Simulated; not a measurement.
# WC (Qusongite, P-6m2): cost and accuracy of phonon frequencies, part 2 of 3

Wanted: the same phonon run on WC (Qusongite, P-6m2) at several levels of theory.

DFT PBEsol, scalar-relativistic, plane waves, PAW; PAW set soft_1 (the session's first sound run).

So far. Step 3 (Relaxing to small forces for the phonons): The forces vanish by symmetry and the pressure is 0.000 GPa, within the tolerances set. The cell now holds 10.29 Å³/atom.

## Step 4: Phonons at this level, cutoff 420 eV, spin none

Phonons at the base level, against which the other rungs are read.

Input file input.yaml:

```yaml
crystal:
  lattice:
    - [2.8985956679, 0.0, 0.0]
    - [-1.4492978339, 2.5102574837, 0.0]
    - [0.0, 0.0, 2.8280965508]
  atoms:
    - { symbol: W, position: [0.0, 0.0, 0.0] }
    - { symbol: C, position: [0.6666666667, 0.3333333333, 0.5] }
kpoints:
  mp_grid: { grid: [18, 18, 16] }
hamiltonian:
  xc: pbesol
  pseudopotentials: { kind: paw, paw: { folder: soft_1 }, xc_functional: pbe }
scf:
  occupations: { method: methfessel_paxton, width: 0.2 }
output:
  eigenvalues: true
phonons:
  method: dfpt
```

Launch:

```bash
> dft run input.yaml --threads 4 --pin off --max-ram 16384MiB --backend cpu --events-out ev --progress --plain --runs-dir out
```

Numbers of over 12 decimals in the logs are rounded to 6 here.

Output:

```text
zone centre: on kpoints.mp_grid the ground state, and the responses unless they are solved on pairs of k-points, stand on 819 of the mesh's 5184 k-points, reduced under 4 symmetry operations, with k and −k counted as one. Each operation leaves every solved displacement unchanged or reverses it
[...]
Crystal: 2 atoms, lattice volume = 20.578 Å³
Basis set: ecut = 420 eV, 405 PW (Γ), exchange–correlation on 40×40×40 points (8 copies of the dense FFT grid, shifted against one another)
Bands: 13, of which v1, the nominal top of the filled ones, is band 9 counted from 1 (8 counted from 0)
Symmetry: 12 space group operations
k-points: 819 of 5184 (irreducible under 4 space group operations, time reversal used)
[...]
SCF iter   1: F=—  HF=-10505.938626 eV  |F-HF|=—  |Δ(HF+E_count)|=         —  Δρ=1.30e-1  dr2=4.66e0  ethr=3.10e-3  ⟨swp⟩=5.0  Hψ=53349  notcnv=0
[...]
SCF iter   9: F=-10504.746435 eV  HF=-10504.746435 eV  |F-HF|=5.46e-12  |Δ(HF+E_count)|=  3.64e-12  S|Δr|=    0.00e0  Δρ=7.39e-8  dr2=1.28e-12  ethr=1.00e-12  ⟨swp⟩=5.1  Hψ=40372  notcnv=0
SCF 1 converged in 9 iterations: F = -10504.746435 eV  dr2 = 1.28e-12
[...]
DFPT response loops at Γ: preconditioner auto → Kerker (q_TF=auto, 2.668 Å⁻¹) (partly filled bands, converged f_vac=0.000); β = 1.00, the filter's whole step (`scf.mixing.beta` (0.50) is not read by the response loops under this deck's `scf.mixing.preconditioner`; to damp them name `kerker` or `kerker_dos`, under which they read `scf.mixing.beta`, and type it under 1.00, their step now; both keys bind the ground state too); Broyden in place of MSR1
SCF converged after 9 iterations
[...]
Free energy (F): -10504.746435 eV
[...]
Internal energy: -10504.746303 eV  (E = F + TS)
E sigma→0 (E₀):  -10504.746402 eV
Entropy (-TS):   -0.000132 eV (-0.066 meV/atom)
Fermi energy:    20.493507 eV
[...]
--- Band table (eV; the first three rows and the last of 819) ---
  k-point 0: bands = [... 5 lower, 16.1148, 17.1185, 17.1185, 20.6109, 23.7593, 23.7593, 26.1834, 26.1834]
  k-point 1: bands = [... 5 lower, 16.0731, 17.1627, 17.1627, 20.5908, 23.4037, 23.4037, 26.4038, 26.4038]
  k-point 2: bands = [... 5 lower, 15.8978, 17.2920, 17.2920, 20.6210, 22.6562, 22.6562, 26.7182, 26.7182]
  k-point 818: bands = [... 5 lower, 14.0634, 14.6980, 18.5070, 19.2217, 25.6088, 25.9936, 26.5985, 30.1662]
--- Phonons (Γ-DFPT): 4 representative perturbations + reference, on 819 of 5184 k-points (Σ response iterations 12) ---
  k mesh reduced under 4 symmetry operations, with k and −k counted as one. Each operation leaves every solved displacement unchanged or reverses it
  ASR residual: 5.745e-5 → 0.000e0 eV/Å²; symmetrization residual: 1.238e-6 eV/Å²
  ASR residual per site (eV/Å²): 5.75e-5 9.66e-6
  Γ frequencies (cm⁻¹): 0.00 0.00 0.00 592.24 616.28 616.28
  non-analytic LO–TO correction: not included (Born effective charges unavailable; polar crystals: no LO–TO splitting at Γ)
```

Wall time 23 s (4 threads of Arm Neoverse V2, shared host); peak memory 0.88 GiB.

Reading the cycles: dr2 is the Hartree energy of the density residual (eV), the measure of convergence; HF is the Harris–Foulkes estimate of the energy, which meets the free energy F at convergence.

Numbers from this step:

```
sum-rule residual before enforcement                    : 5.75e-5 eV/Å²
point group                                             : -6m2
highest optical mode at the zone centre (no LO-TO term) : 616.3 cm⁻¹
lowest optical zone-centre mode                         : 592.2 cm⁻¹
```

Patterns of degenerate modes are one choice out of their space. Modes at Γ, with each element's share of the kinetic energy:

```
mode  frequency (cm⁻¹)  symmetry  W %  C %
   1               0.0  acoustic   94    6
   2               0.0  acoustic   94    6
   3               0.0  acoustic   94    6
   4             592.2      A2''    6   94
   5             616.3        E'    6   94
   6             616.3        E'    6   94
```

Displacements in mode 4 (592.2 cm⁻¹), the largest set to 1:
```
W1   0.00  0.00 -0.07
C2   0.00  0.00  1.00
```

Displacements in mode 5 (616.3 cm⁻¹), the largest set to 1:
```
W1   0.00 -0.07  0.00
C2   0.00  1.00  0.00
```

Acoustic zeros apart, the lowest mode solved is real, 592 cm⁻¹.

## Step 5: Relaxation at the next level, cutoff 420 eV, spin none

LDA is the simplest rung. It overbinds, so a smaller cell is to be expected. The cell is relaxed at this level first, starting from the base cell; the level goes from PBEsol, PAW; PAW set soft_1 to LDA, PAW; PAW set soft_1.

This step: DFT LDA, scalar-relativistic, plane waves, PAW; PAW set soft_1.

input.yaml, the sections that differ from step 4:

```yaml
hamiltonian:
  xc: lda
  pseudopotentials: { kind: paw, paw: { folder: soft_1 }, xc_functional: pbe }
output:
  forces: true
  stress: true
  eigenvalues: true
relax:
  adjacent_minimum: "off"
  f_tol: 0.001
  max_steps: 60
  cell: { stress_tol: 0.01 }
# crystal, kpoints, scf: as in step 4
# phonons: removed
```

Output:

```text
[...]
Crystal: 2 atoms, lattice volume = 20.578 Å³
Basis set: ecut = 420 eV, 405 PW (Γ)
Bands: 13, of which v1, the nominal top of the filled ones, is band 9 counted from 1 (8 counted from 0)
Symmetry: 12 space group operations
[...]
k-points: 333 of 5184 (time reversal used)
[...]
k-point 332: bands = [... 5 lower, 13.2549, 15.2171, 19.1347, 20.0201, 25.2014, 27.3605, 28.4841, 30.0392]
--- Relaxed structure (6 steps of the walk, 6 accepted, 2 SCFs on fresh bases) ---
[...]
cell:  # Å, volume = 20.2602 Å³
    - [2.883931, -2.8721385993372106e-11, 0]
    - [-1.441965, 2.497557, 0]
    - [0, 0, 2.812834]
  atoms:
    - { symbol: W, position: [-3.7007434155248937e-17, 0, 0.0] }
    - { symbol: C, position: [0.666667, 0.333333, 0.500000] }
[key lines of the parts left out:]
SCF converged after 3 iterations
Free energy (F): -10374.179923 eV
Fermi energy:    20.680673 eV
P = ⅓ Tr σ = -0.0004 GPa (-0.004 kbar)
```

Elapsed: 17 s, on 4 threads; peak memory 0.47 GiB; 63 s of CPU time.

Step by step:

| step | energy less that of the first step (eV) | largest force component (eV/Å) | pressure (GPa) | volume (Å³) |
| --- | --- | --- | --- | --- |
| 1 | 0.0000 | 0.0000 | -6.42 | 20.58 |
| 2 | -0.0049 | 0.0000 | 3.63 | 20.09 |
| 3 | -0.0067 | 0.0000 | 0.08 | 20.26 |
| 4 | -0.0069 | 0.0000 | 0.01 | 20.26 |
| 5 | -0.0069 | 0.0000 | 0.00 | 20.26 |
| 6* | -0.0065 | 0.0000 | -0.03 | 20.26 |
| 7 | -0.0065 | 0.0000 | 0.00 | 20.26 |
| 8* | -0.0065 | 0.0000 | 0.00 | 20.26 |

Relaxation steps marked * repeat the geometry before them on a plane-wave basis chosen anew for their cell, so energy and pressure can jump there.

Forces are held to the 12 operations that the run works with; a distortion that breaks them can't arise in this run.

```csv
"conventional cell, symmetrised",before,after,change
a (Å),2.899,2.884,-0.5 %
b (Å),2.899,2.884,-0.5 %
c (Å),2.828,2.813,-0.5 %
volume (Å³/atom),10.29,10.13,-1.5 %
```

The relaxed structure:

```xyz
2
Lattice="2.8839 0.0000 0.0000 -1.4420 2.4976 0.0000 0.0000 0.0000 2.8128" Properties=species:S:1:pos:R:3 pbc="T T T"
W     0.0000    0.0000    0.0000
C     1.4420    0.8325    1.4064
```

Numbers from this step:

```
pressure        : -3.66e-4 GPa
volume per atom : 10.13 Å³
```

The volume is 10.13 Å³/atom, -1.5 % against the base level.

## Step 6: Phonons at this level, cutoff 420 eV, spin none (run 2)

Phonons at this level's own cell.

input.yaml, the sections that differ from step 5:

```yaml
crystal:
  lattice:
    - [2.8839305967, 0.0, 0.0]
    - [-1.4419652983, 2.4975571595, 0.0]
    - [0.0, 0.0, 2.8128336116]
  atoms:
    - { symbol: W, position: [0.0, 0.0, 0.0] }
    - { symbol: C, position: [0.6666666667, 0.3333333333, 0.5] }
output:
  eigenvalues: true
phonons:
  method: dfpt
# kpoints, hamiltonian, scf: as in step 5
# relax: removed
```

Output:

```text
[...]
Crystal: 2 atoms, lattice volume = 20.260 Å³
Basis set: ecut = 420 eV, 405 PW (Γ), exchange–correlation on 40×40×40 points (8 copies of the dense FFT grid, shifted against one another)
Bands: 13, of which v1, the nominal top of the filled ones, is band 9 counted from 1 (8 counted from 0)
Symmetry: 12 space group operations
k-points: 819 of 5184 (irreducible under 4 space group operations, time reversal used)
[...]
k-point 2: bands = [... 5 lower, 16.0269, 17.4045, 17.4045, 20.8065, 22.8479, 22.8479, 26.9449, 26.9449]
  k-point 818: bands = [... 5 lower, 14.1557, 14.8443, 18.7149, 19.4020, 25.8652, 26.2625, 26.9323, 30.4405]
[...]
ASR residual: 4.228e-5 → 0.000e0 eV/Å²; symmetrization residual: 1.244e-6 eV/Å²
  ASR residual per site (eV/Å²): 4.23e-5 7.76e-6
  Γ frequencies (cm⁻¹): 0.00 0.00 0.00 601.32 626.61 626.61
[...]
[key lines of the parts left out:]
SCF converged after 9 iterations
Free energy (F): -10374.179924 eV
Fermi energy:    20.680673 eV
```

The job ended after 21 s (4 threads; peak memory 0.86 GiB; 79 s of CPU time).

Patterns of degenerate modes are one choice out of their space. Modes at Γ, with each element's share of the kinetic energy:

```
mode  frequency (cm⁻¹)  symmetry  W %  C %
   1               0.0  acoustic   94    6
   2               0.0  acoustic   94    6
   3               0.0  acoustic   94    6
   4             601.3      A2''    6   94
   5             626.6        E'    6   94
   6             626.6        E'    6   94
```

The highest optical mode at the zone centre (no LO-TO term) is 626.6 cm⁻¹, +10.3 cm⁻¹ against the base run, at a volume -1.5 % from the base. Acoustic zeros apart, the lowest mode solved is real, 601 cm⁻¹.

## Step 7: Relaxation at the next level, cutoff 420 eV, spin none (run 2)

PBE is the common GGA; it tends to give cells a little large. The cell is relaxed at this level first, starting from the base cell; the level goes from PBEsol, PAW; PAW set soft_1 to PBE, PAW; PAW set soft_1.

This step: DFT PBE, scalar-relativistic, plane waves, PAW; PAW set soft_1.

Input file input.yaml:

```yaml
crystal:
  lattice:
    - [2.8985956679, 0.0, 0.0]
    - [-1.4492978339, 2.5102574837, 0.0]
    - [0.0, 0.0, 2.8280965508]
  atoms:
    - { symbol: W, position: [0.0, 0.0, 0.0] }
    - { symbol: C, position: [0.6666666667, 0.3333333333, 0.5] }
kpoints:
  mp_grid: { grid: [18, 18, 16] }
hamiltonian:
  xc: pbe
  pseudopotentials: { kind: paw, paw: { folder: soft_1 } }
scf:
  occupations: { method: methfessel_paxton, width: 0.2 }
output:
  forces: true
  stress: true
  eigenvalues: true
relax:
  adjacent_minimum: "off"
  f_tol: 0.001
  max_steps: 60
  cell: { stress_tol: 0.01 }
```

Output:

```text
[...]
Crystal: 2 atoms, lattice volume = 20.578 Å³
Basis set: ecut = 420 eV, 405 PW (Γ), exchange–correlation on 40×40×40 points (8 copies of the dense FFT grid, shifted against one another)
Bands: 13, of which v1, the nominal top of the filled ones, is band 9 counted from 1 (8 counted from 0)
Symmetry: 12 space group operations
[...]
k-points: 333 of 5184 (time reversal used)
[...]
k-point 332: bands = [... 5 lower, 13.0129, 14.7633, 18.4958, 19.4692, 24.4291, 26.3338, 27.5600, 29.0964]
--- Relaxed structure (6 steps of the walk, 6 accepted, 2 SCFs on fresh bases) ---
[...]
cell:  # Å, volume = 21.0522 Å³
    - [2.921876, -2.9099286697174093e-11, 0]
    - [-1.460938, 2.530419, 0]
    - [0, 0, 2.847371]
  atoms:
    - { symbol: W, position: [-3.700743415524894e-17, 0, 0] }
    - { symbol: C, position: [0.666667, 0.333333, 0.5] }
[key lines of the parts left out:]
SCF converged after 4 iterations
Free energy (F): -10637.157123 eV
Fermi energy:    20.105166 eV
P = ⅓ Tr σ = -0.0006 GPa (-0.006 kbar)
```

The job ended after 17 s (4 threads; peak memory 0.43 GiB; 65 s of CPU time).

The steps of the relaxation:

```
step  energy less that of the first step (eV)  largest force component (eV/Å)  pressure (GPa)  volume (Å³)
   1                                   0.0000                          0.0000            9.19        20.58
   2                                  -0.0064                          0.0000           -4.43        21.32
   3                                  -0.0122                          0.0000           -0.57        21.08
   4                                  -0.0126                          0.0000            0.02        21.05
   5                                  -0.0126                          0.0000            0.00        21.05
  6*                                  -0.0133                          0.0000            0.03        21.05
   7                                  -0.0133                          0.0000            0.00        21.05
  8*                                  -0.0133                          0.0000            0.00        21.05
```

Relaxation steps marked * repeat the geometry before them on a plane-wave basis chosen anew for their cell, so energy and pressure can jump there.

The run keeps the 12 symmetry operations that it works with, so distortions that break them were not tested.

| conventional cell, symmetrised | before | after | change |
| --- | --- | --- | --- |
| a (Å) | 2.899 | 2.922 | +0.8 % |
| b (Å) | 2.899 | 2.922 | +0.8 % |
| c (Å) | 2.828 | 2.847 | +0.7 % |
| volume (Å³/atom) | 10.29 | 10.53 | +2.3 % |

Final coordinates:

```
W C
1.0
     2.92188    0.00000    0.00000
    -1.46094    2.53042    0.00000
     0.00000    0.00000    2.84737
W C
1 1
Direct
  0.00000 0.00000 0.00000
  0.66667 0.33333 0.50000
```

The volume is 10.53 Å³/atom, +2.3 % against the base level.

The cell grew by 2.3 % in volume.

## Step 8: Phonons at this level, cutoff 420 eV, spin none (run 3)

Phonons at this level's own cell.

input.yaml, the sections that differ from step 7:

```yaml
crystal:
  lattice:
    - [2.9218758404, 0.0, 0.0]
    - [-1.4609379202, 2.5304187045, 0.0]
    - [0.0, 0.0, 2.847370838]
  atoms:
    - { symbol: W, position: [0.0, 0.0, 0.0] }
    - { symbol: C, position: [0.6666666667, 0.3333333333, 0.5] }
output:
  eigenvalues: true
phonons:
  method: dfpt
# kpoints, hamiltonian, scf: as in step 7
# relax: removed
```

Output:

```text
[...]
Crystal: 2 atoms, lattice volume = 21.052 Å³
Basis set: ecut = 420 eV, 405 PW (Γ), exchange–correlation on 40×40×40 points (8 copies of the dense FFT grid, shifted against one another)
Bands: 13, of which v1, the nominal top of the filled ones, is band 9 counted from 1 (8 counted from 0)
Symmetry: 12 space group operations
k-points: 819 of 5184 (irreducible under 4 space group operations, time reversal used)
[...]
k-point 2: bands = [... 5 lower, 15.6408, 16.9871, 16.9871, 20.2190, 22.2192, 22.2192, 26.1657, 26.1657]
  k-point 818: bands = [... 5 lower, 13.8562, 14.4141, 18.1080, 18.8693, 25.0524, 25.4267, 25.9834, 29.5033]
[...]
ASR residual: 2.568e-5 → 0.000e0 eV/Å²; symmetrization residual: 7.337e-7 eV/Å²
  ASR residual per site (eV/Å²): 2.56e-5 2.57e-5
  Γ frequencies (cm⁻¹): 0.00 0.00 0.00 567.17 597.60 597.60
[...]
[key lines of the parts left out:]
SCF converged after 9 iterations
Free energy (F): -10637.157123 eV
Fermi energy:    20.105166 eV
```

Wall time 25 s (4 threads); peak memory 0.89 GiB.

The highest optical mode at the zone centre (no LO-TO term) is 597.6 cm⁻¹, -18.7 cm⁻¹ against the base run, at a volume +2.3 % from the base. Acoustic zeros apart, the lowest mode solved is real, 567 cm⁻¹.

## Step 9: Relaxation at the next level, cutoff 420 eV, spin none (run 3)

PBE is the common GGA; it tends to give cells a little large. A dispersion correction is added, which pulls weakly bound parts together and so changes the cell and the soft modes. The cell is relaxed at this level first, starting from the base cell; the level goes from PBEsol, PAW; PAW set soft_1 to PBE+D3(BJ), PAW; PAW set soft_1. More than one thing changes, so a shift can't be laid on one alone.

This step: DFT PBE+D3(BJ), scalar-relativistic, plane waves, PAW; PAW set soft_1.

Input file input.yaml:

```yaml
crystal:
  lattice:
    - [2.8985956679, 0.0, 0.0]
    - [-1.4492978339, 2.5102574837, 0.0]
    - [0.0, 0.0, 2.8280965508]
  atoms:
    - { symbol: W, position: [0.0, 0.0, 0.0] }
    - { symbol: C, position: [0.6666666667, 0.3333333333, 0.5] }
kpoints:
  mp_grid: { grid: [18, 18, 16] }
hamiltonian:
  xc: pbe
  dispersion: d3bj
  pseudopotentials: { kind: paw, paw: { folder: soft_1 } }
scf:
  occupations: { method: methfessel_paxton, width: 0.2 }
output:
  forces: true
  stress: true
  eigenvalues: true
relax:
  adjacent_minimum: "off"
  f_tol: 0.001
  max_steps: 60
  cell: { stress_tol: 0.01 }
```

Output:

```text
[...]
Crystal: 2 atoms, lattice volume = 20.578 Å³
Basis set: ecut = 420 eV, 405 PW (Γ), exchange–correlation on 40×40×40 points (8 copies of the dense FFT grid, shifted against one another)
Bands: 13, of which v1, the nominal top of the filled ones, is band 9 counted from 1 (8 counted from 0)
Symmetry: 12 space group operations
[...]
k-points: 333 of 5184 (time reversal used)
[...]
k-point 332: bands = [... 5 lower, 13.2942, 15.1309, 18.9379, 19.8908, 24.9800, 26.9798, 28.1901, 29.7325]
--- Relaxed structure (5 steps of the walk, 4 accepted, 1 SCFs on fresh bases) ---
[...]
cell:  # Å, volume = 20.6631 Å³
    - [2.902062, -2.890196388622377e-11, 0]
    - [-1.451031, 2.513260, 0]
    - [0, 0, 2.833024]
  atoms:
    - { symbol: W, position: [-3.7007434155248937e-17, 0, 0] }
    - { symbol: C, position: [0.666667, 0.333333, 0.5] }
[key lines of the parts left out:]
SCF converged after 4 iterations
Free energy (F): -10638.076264 eV
Fermi energy:    20.546085 eV
P = ⅓ Tr σ = 0.0060 GPa (0.060 kbar)
```

It took 13 s on 4 threads; peak memory 0.43 GiB; 50 s of CPU time.

The steps of the relaxation:

```
step  energy less that of the first step (eV)  largest force component (eV/Å)  pressure (GPa)  volume (Å³)
   1                                   0.0000                          0.0000            1.71        20.58
   2                                  -0.0002                          0.0000           -0.80        20.70
   3                                  -0.0003                          0.0000            0.01        20.66
   4                                  -0.0003                          0.0000            0.02        20.66
   5                                  -0.0003                          0.0000            0.00        20.66
  6*                                  -0.0005                          0.0000            0.01        20.66
```

Relaxation steps marked * repeat the geometry before them on a plane-wave basis chosen anew for their cell, so energy and pressure can jump there. Relaxation step 4 was tried and not accepted.

The run keeps the 12 symmetry operations that it works with, so distortions that break them were not tested.

```
conventional cell, symmetrised  before  after  change
                         a (Å)   2.899  2.902  +0.1 %
                         b (Å)   2.899  2.902  +0.1 %
                         c (Å)   2.828  2.833  +0.2 %
              volume (Å³/atom)   10.29  10.33  +0.4 %
```

The relaxed structure:

```xyz
2
Lattice="2.9021 0.0000 0.0000 -1.4510 2.5133 0.0000 0.0000 0.0000 2.8330" Properties=species:S:1:pos:R:3 pbc="T T T"
W     0.0000    0.0000    0.0000
C     1.4510    0.8378    1.4165
```

The volume is 10.33 Å³/atom, +0.4 % against the base level.

The cell grew by 0.4 % in volume.

(Continued in part 3 of 3.)

[Logs are printed without paths, hosts, clocks, repeated set-up lines and the standing remarks that a program may print on its own settings, such as how far it seeks lower states.]

[Hosts, paths, dates, database ids (printed as entryN), source tags and the programs' standing remarks are cut or masked in the printed files.]
